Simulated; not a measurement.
# Charge state −1 of F_i (4-fold void) in YF3 (Pnma), part 2 of 2

One charge state (−1) of a self-interstitial in YF3 (Pnma), run in a cell of 64 host atoms with 1 F put in.

Plane-wave PAW DFT, PBEsol; relaxation and single points of a defect supercell at fixed charge in a uniform background.

So far: The starting structure; Relaxation, PBEsol.

### Step 3. Single point on the relaxed structure

Level of this step: plane-wave PAW DFT, PBEsol; single point of a charged defect supercell on the structure relaxed with PBEsol.

The relaxed structure is kept and the sampling changed to a 2×2×2 shifted mesh. This run also reports how far each state near the gap is spread.

The sampling is now a 2×2×2 shifted mesh.

Input file qm1.point/input.yaml:

```yaml
crystal:
  checkpoint: "../qm1.relax.run"
  host: checkpoint
total_charge: -1
basis:
  ecutwfc: 420
  xc_grid: 2
hamiltonian:
  xc: pbesol
kpoints:
  mp_grid: { grid: [2, 2, 2], shift: [0.5, 0.5, 0.5] }
scf:
  occupations: { method: fermi_dirac, width: 0.01 }
  max_iter: 60
output:
  forces: true
  eigenvalues: true
  charged_corrections:
    epsilon: [2.82, 2.74, 2.68]
    static_epsilon: [10.04, 9.91, 15.72]
    defect_position: [0.287349, 0.217469, 0.00173]
  eigenstates: { localisation: true }
  populations: true
  band_densities: [{ bands: [v1, v1] }, { bands: [c1, c1] }]
  write_density: true
  write_potential: true
  volumetric_format: npy
checkpoint:
  read: "../qm1.relax.run"
  write: "../qm1.point.run"
  compress: false
  write_wavefunctions: false
  write_every: 100000
```

Run with:

```sh
$ dft run input.yaml --threads 4 --pin off --max-ram 7536MiB --backend cpu --events-out ev --progress --plain --runs-dir out
```

Numbers of over 12 decimals in the logs are rounded to 6 here.

Log:

```text
[...]
crystal.checkpoint: the structure is that of <dir>, a `relax` run, at its step 21: its result, under pbesol at a charge of -1 e; 65 atoms read, 0 with a starting moment; crystal.structure_sha256 for this input is
[...]
Crystal: 65 atoms, lattice volume = 756.720 Å³
Basis set: ecut = 420 eV, 14795 PW (Γ), exchange–correlation on 128×128×120 points (8 copies of the dense FFT grid, shifted against one another)
Bands: 325, of which v1, the nominal top of the filled ones, is band 260 counted from 1 (259 counted from 0)
Symmetry: 1 space group operations
[...]
k-points: 4 of 8 (time reversal used)
[...]
SCF iter   3: F=-100063.366535 eV  HF=-100063.366535 eV  |F-HF|=6.64e-9  |Δ(HF+E_count)|=   4.52e-7  Δρ=3.62e-6  dr2=5.27e-8  ethr=1.92e-11  ⟨swp⟩=7.8  Hψ=7164  notcnv=0
SCF 1 converged in 3 iterations: F = -100063.366535 eV  dr2 = 5.27e-8
[...]
SCF converged after 3 iterations
Free energy (F): -100063.366535 eV
[...]
Internal energy: -100063.366535 eV  (E = F + TS)
E sigma→0 (E₀):  -100063.366535 eV
Fermi energy:    9.957555 eV
[...]
--- Forces (eV/Å), atoms counted from 1 ---
  atom   1  Y     -0.00330924     0.00220261    -0.00121111
  atom   2  Y      0.00285687     0.00033077    -0.00185663
  atom   3  Y      0.00095349    -0.00017577    -0.00446287
  [... 3 atoms left out ...]
  atom   7  Y      0.00205277    -0.00167908    -0.00055936
  [... 1 atom left out ...]
  atom   9  F     -0.00094012     0.00128707    -0.00010631
  [... 9 atoms left out ...]
  atom  19  F      0.00076182    -0.00039708     0.00342625
  [... 9 atoms left out ...]
  atom  29  F      0.00027528    -0.00121287     0.00061409
  [... 7 atoms left out ...]
  atom  37  Y      0.00281906     0.00045475     0.00496819
  [... 5 atoms left out ...]
  atom  43  F     -0.00031431     0.00096544     0.00004079
  [... 9 atoms left out ...]
  atom  53  F     -0.00049572     0.00092119    -0.00088011
  [... 9 atoms left out ...]
  atom  63  F      0.00091352    -0.00104202     0.00004365
  [... 1 atom left out ...]
  atom  65  F     -0.00091501    -0.00003851     0.00052691
  max |Σ_I F_I| component: 3.12e-5 eV/Å
[...]
F Makov-Payne    = n/a  (the rows are of the electrons' constant alone; dft place-levels tells what screens the charge)
[...]
--- Band table (eV) ---
[...]
[... further k-points left out ...]
--- Löwdin populations: 65 sites ---
  site symbol       q [e]
     0      Y      9.6446
     1      Y      9.6748
     2      Y      9.6451
  [... 3 atoms left out ...]
     6      Y      9.6602
  [... 1 atom left out ...]
     8      F      7.4224
  [... 9 atoms left out ...]
    18      F      7.4130
  [... 9 atoms left out ...]
    28      F      7.4206
  [... 7 atoms left out ...]
    36      Y      9.6306
  [... 5 atoms left out ...]
    42      F      7.4237
  [... 9 atoms left out ...]
    52      F      7.4517
  [... 9 atoms left out ...]
    62      F      7.4295
  [... 1 atom left out ...]
    64      F      7.4182
  spilling = 0.002736 (of n_electrons = 520.000000)
--- Band densities, each state counted as filled ---
  window                                       electrons  max residual (eV)  cut levels
  bands: [v1, v1]                               2.000000            8.6e-10           0
  bands: [c1, c1]                               2.000000             1.3e-4           0
```

It took 40 s on 4 threads of AMD EPYC 7R13 (Zen 3), shared host; peak memory 4.4 GiB; 2.6 min of CPU time.

In the SCF lines HF is the Harris–Foulkes energy and dr2 the Hartree energy of the density residual, in eV; the loop may stop once dr2 is under the threshold and the program's other checks hold. Hψ counts applications of the Hamiltonian.

Under PBEsol at a 2×2×2 shifted mesh the largest force component on this structure is 0.00 eV/Å.

From eigenstates.tsv, first k-point; energies on the run's zero. The participation number counts the atoms that a state is spread over, of 65; bands count from 0.

```tsv
spin	band	energy (eV)	occupation	participation	largest share on	share
both	254	5.664	2.00	21.2	F11	0.10
both	255	5.686	2.00	23.0	F28	0.08
both	256	5.807	2.00	7.4	F19	0.28
both	257	5.892	2.00	10.1	F19	0.21
both	258	6.208	2.00	5.8	F19	0.27
both	259	6.435	2.00	4.1	F65	0.40
both	260	13.490	0.00	7.9	Y37	0.31
both	261	13.614	0.00	24.1	Y8	0.09
both	262	13.665	0.00	19.1	Y6	0.16
both	263	13.727	0.00	22.3	Y39	0.10
both	264	13.780	0.00	18.2	Y8	0.16
```

Under PBEsol at the first k-point of a 2×2×2 shifted mesh, the highest filled state is spread over 4 of 65 atoms, and the lowest empty one, 7.05 eV above it, is spread over 8 of 65 atoms.

Valence electrons by atom (Löwdin), nearest atoms first, with the excess over far atoms of the same element, which can also hold differences between inequivalent host sites (the log counts sites from 0):

```tsv
atom	distance from the centre (Å)	electrons	excess
F9	1.76	7.422	-0.010
F53	1.86	7.452	0.019
F65	2.01	7.418	-0.014
F19	2.12	7.413	-0.019
F63	2.17	7.430	-0.003
F43	2.20	7.424	-0.009
Y37	2.58	9.631	-0.022
Y7	2.61	9.660	0.008
```

Smooth density of the highest filled band in the ab plane at fractional z = 0.002, through the centre, with atoms of Y and F within 0.45 Å of it.

Values in Å⁻³, 13 rows by 16 columns, each cell a mean:
```
0.00 0.00 0.00 0.00 0.00 0.00 0.00 0.00 0.00 0.00 0.00 0.00 0.00 0.00 0.00 0.00
0.00 0.00 0.00 0.00 0.00 0.00 0.00 0.00 0.00 0.00 0.00 0.00 0.00 0.00 0.00 0.00
0.00 0.00 0.00 0.00 0.00 0.00 0.00 0.00 0.00 0.00 0.00 0.00 0.00 0.00 0.00 0.00
0.00 0.00 0.00 0.00 0.00 0.00 0.00 0.00 0.00 0.00 0.00 0.00 0.00 0.00 0.00 0.00
0.00 0.00 0.00 0.00 0.00 0.00 0.00 0.00 0.00 0.00 0.00 0.00 0.00 0.00 0.00 0.00
0.00 0.00 0.00 0.00 0.00 0.00 0.00 0.00 0.00 0.00 0.00 0.00 0.00 0.00 0.00 0.00
0.00 0.00 0.00 0.00 0.00 0.00 0.00 0.00 0.00 0.00 0.00 0.00 0.00 0.00 0.00 0.00
0.00 0.00 0.00 0.00 0.00 0.00 0.00 0.00 0.00 0.00 0.00 0.00 0.00 0.00 0.00 0.00
0.00 0.00 0.00 0.00 0.00 0.00 0.00 0.03 0.11 0.02 0.01 0.01 0.00 0.00 0.00 0.00
0.00 0.00 0.00 0.00 0.00 0.00 0.04 0.25 0.34 0.06 0.01 0.01 0.00 0.00 0.00 0.00
0.00 0.00 0.00 0.00 0.00 0.00 0.02 0.17 0.07 0.00 0.00 0.00 0.00 0.00 0.00 0.00
0.00 0.00 0.00 0.00 0.00 0.00 0.01 0.01 0.00 0.00 0.00 0.00 0.00 0.00 0.00 0.00
0.00 0.00 0.00 0.00 0.00 0.00 0.00 0.01 0.00 0.00 0.00 0.00 0.00 0.00 0.00 0.00
```
Columns run along a (9.3 Å), rows up along b (9.3 Å). Atoms in or near the plane, at fractional coordinates: Y at (0.30, 0.94), Y at (0.81, 0.44), F at (0.85, 0.89), Y at (0.18, 0.57), Y at (0.68, 0.07), F at (0.13, 0.11), F at (0.63, 0.62), F at (0.50, 0.25).

Smooth density of the lowest empty band in the ab plane at fractional z = 0.002, through the centre, with atoms of Y and F within 0.45 Å of it.

Ten steps, logarithmic in the rise over the least value, from '0' (0.00 × 1e-2 Å⁻³) to '9' (7.28 × 1e-2 Å⁻³), each cell a mean:
```
00000133464201355367510000
00000245455321022023134101
10000135444222100000033122
20011012332110000000001333
21121000110000000000002333
21000000000000000000001232
11110000000000000000001111
12221011000000000000000000
01342122100000001000000121
01233132100000002200000110
00012110000011100100111000
00232000000122100001343100
00122000001333210001355310
00010000113443210013554310
00000000124544320024654310
00000012345543211013443210
00000123455321011111222100
00000123444131002332012100
00000122332110002454201000
00000011222100014677510000
00011000111111236898531000
00012000000123578886310000
00000000111024689899510000
00000011343113678699730000
```
Columns run along a (9.3 Å), rows up along b (9.3 Å). Atoms in or near the plane, at fractional coordinates: Y at (0.30, 0.94), Y at (0.81, 0.44), F at (0.85, 0.89), Y at (0.18, 0.57), Y at (0.68, 0.07), F at (0.13, 0.11), F at (0.63, 0.62), F at (0.50, 0.25).

Electrostatic potential energy in the ab plane at fractional z = 0.002, through the centre, with atoms of Y and F within 0.45 Å of it. With pseudopotentials it is smooth inside the atoms' cores, unlike the true potential.

Values in eV, 13 rows by 16 columns, each cell a mean:
```
 14  13   9 -13 -43 -43 -14   8   8   7   0  -2   5  -2   6  14
 14  10   7  -1 -27 -30  -6   9   0   4  12  12  10 -17  -9  13
 13   0  -8   9   6   5   9  12  13  13  14  14  14  12  12  13
 12  10   7   8  10  -7   0  13  13  12  13  14  14  14  13  13
 10   1 -18 -17   2   5   9  13  13  -2 -15   9  13  12   2  -6
  9  -9 -42 -43 -12   9  14  14  14   6  -7   6   2   2   5   3
 10   3 -16 -20  -1  10  14  14  14  13  10  -5 -35 -36  -9   9
 -6   0   9   9  10   9  13  14  14  14  10  -6 -39 -43 -17   7
  5   8  14  14  14  14  13   9   9  14  12   7  -3  -7   3  10
 13  13  14  14  14  14  12 -17 -23   9  12  11  11   7   9  13
 13   8   4  13  14  14  14   5  -1   6  -2  -1   7   1   4  13
 13  -5 -21   7  10  10  12  12   9  -9 -39 -39  -9   9  13  14
 14  12   7   2 -14 -13   4  11   9  -7 -37 -40 -12   9  13  14
```
Columns run along a (9.3 Å; values clipped at the 3rd and 97th percentile), rows up along b (9.3 Å). Atoms in or near the plane, at fractional coordinates: Y at (0.30, 0.94), Y at (0.81, 0.44), F at (0.85, 0.89), Y at (0.18, 0.57), Y at (0.68, 0.07), F at (0.13, 0.11), F at (0.63, 0.62), F at (0.50, 0.25).

From the caveats of place-levels on the PBEsol run of this state at a 2×2×2 shifted mesh, each cut to its opening words:

- charge −1: it parts from the run at its places by a charge that spreads by about 2.3 Å along one vector (1.5 Å or more is wide), by its potential at epsilon [2.82, 2.74, [...]
- charge −1: the far atoms show a dipole or second moment of the defect's charge, for which the correction takes or leaves out 0.169 eV: further moments aren't read, and [...]

### Step 4. Results

```yaml
charge: −1
total_moment: none, the run has no spin polarisation
energy_gained_in_the_first_finished_relaxation_of_this_state_as_set_up: 7.42 eV, from the start as set up
largest_displacement_from_the_places_given_at_the_start: 2.02 Å
neighbours_of_f65: Y 2.16, F 2.22, F 2.22, F 2.27, Y 2.34, F 2.36, Y 2.38 Å
highest_filled_state_at_the_first_k_point: spread over 4 of 65 atoms
lowest_empty_state_at_the_first_k_point: 7.05 eV above it, spread over 8 of 65 atoms
```

In words: At charge −1 the cell relaxes by 7.42 eV from its start (a figure that depends in part on that start) in its first finished relaxation; after the last one (PBEsol) atoms stand up to 2.02 Å from the places given at the start; at the first k-point the highest filled state is spread over 4 of 65 atoms and the lowest empty one lies 7.05 eV above it. place-levels (PBEsol) holds charge −1 at 0 μB, and puts (0/−1) at 1.38 eV above the valence top, with a gap of 7.89 eV. The energy fell by 7.421 eV from the randomly displaced start; against the sites as typed, F65 ends farthest off, by 2.02 Å, once the mean shift is taken out. F65 ends 2.01 Å from where it was put, so the defect's name tells the start alone. Against a neutral run at the same places, place-levels reads the difference in charge as wide (2.31 Å where it is widest against the cell, wide from 1.51 Å); the carrier so read can be that of either run. Limits: the images are only 8.7 Å apart; PBEsol makes the gap too small and tends to spread out bound carriers.

[Logs are printed without paths, hosts, clocks, repeated set-up lines and the standing remarks that a program may print on its own settings, such as how far it seeks lower states.]

[Hosts, paths, dates, database ids (printed as entryN), source tags and the programs' standing remarks are cut or masked in the printed files.]

[A defect's name tells the site on which it was built; relaxed atoms can leave that site.]

[For some hosts the program warned that the k-mesh of the response run may be too coarse for force constants and the static dielectric constant; such warnings are not shown here.]
